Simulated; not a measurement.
Computed results, one entry a study.

```cif
data_tmpd3
_symmetry_space_group_name_H-M 'Pm-3m'
_symmetry_Int_Tables_number 221
_cell_length_a 4.0380
_cell_length_b 4.0380
_cell_length_c 4.0380
_cell_angle_alpha 90.000
_cell_angle_beta 90.000
_cell_angle_gamma 90.000
_cell_volume 65.84
loop_
_atom_site_label
_atom_site_type_symbol
_atom_site_symmetry_multiplicity
_atom_site_Wyckoff_symbol
_atom_site_fract_x
_atom_site_fract_y
_atom_site_fract_z
_atom_site_occupancy
Tm1 Tm 1 a 0.00000 0.00000 0.00000 1
Pd1 Pd 3 c 0.50000 0.50000 0.00000 1
_calc_subject 'Effective band structure of TmPd3'
_calc_method 'DFT, LDA+U, plane-wave PAW, default files, scalar-relativistic'
_calc_program 'unnamed code'
_calc_settings 'cutoff 420 eV, 8×8×8 k-mesh, Fermi-Dirac occupations, smearing width 0.05 eV, collinear spin, photon energies (21.2, 40.8, 100, 1486.7, 8047.8) eV, gaussian fwhm 0.6 eV, lorentzian fwhm at zero 0.2 eV, sample temperature 300 K, light unpolarised, analyser angle 60 deg from the beam (unpolarised) or the polarisation (linear), emission gaussian fwhm 0.8 eV, DOS k mesh 12×12×12, DOS method tetrahedron, spectral half width 0.2 eV, supercell matrix ([-1, 1, 1], [1, -1, 1], [1, 1, -1]), primitive lattice ([0.0, 2.019, 2.019], [2.019, 0.0, 2.019], [2.019, 2.019, 0.0]) Å, paw, starting moments 2 0 0 0 μB'
_calc_cost '1 run, 77 s in all on 4 threads of Intel Xeon 6975P-C (Granite Rapids), shared host (the runs of this entry)'
_calc_notes 'In doubt: a part-filled 4f shell, where there is one, can sit in one of many states, so energies may not be the lowest and differences between runs may mislead; derivatives with an open 4f shell can jump between states, which bears on forces and vibrations. The run is spin-polarised, with a total moment of 2.02 μB a cell (absolute 2.02). The program’s warnings: filled band counts differ across k points. Band theory can’t give the multiplets or the screened and unscreened peaks that open f shells show in photoemission, so the f part is a rough guide. Spin–orbit coupling is left out, which matters for the heavy atoms here.'
_calc_least_gap_of_the_main_run_on_its_meshes_and_path 'under 0.05 eV or none'
_calc_weight_of_the_stored_levels_near_the_edges_6_ev_each_way_at_most_held_by_levels_of_under_half_a_state '55 %, in 24.1 levels a point'
_calc_strongest_listed_peak_within_13_ev_of_the_zero_at_1486p7_ev '6.8 eV binding, mostly Tm 4f'
_calc_strongest_listed_peak_within_13_ev_of_the_zero_at_21p2_ev '1.9 eV binding, mostly Pd 4d'
_calc_tm_4f_centre_of_the_filled_part '-6.42 eV (12.1 states an atom)'
```

[Logs are printed without paths, hosts, clocks, repeated set-up lines and the standing remarks that a program may print on its own settings, such as how far it seeks lower states.]

[Hosts, paths, dates, database ids (printed as entryN), source tags and the programs' standing remarks are cut or masked in the printed files.]

[Maps of the electrostatic potential energy from the program leave out the sawtooth potential of an applied field or a dipole correction, so their vacuum need not be flat; work functions include it.]
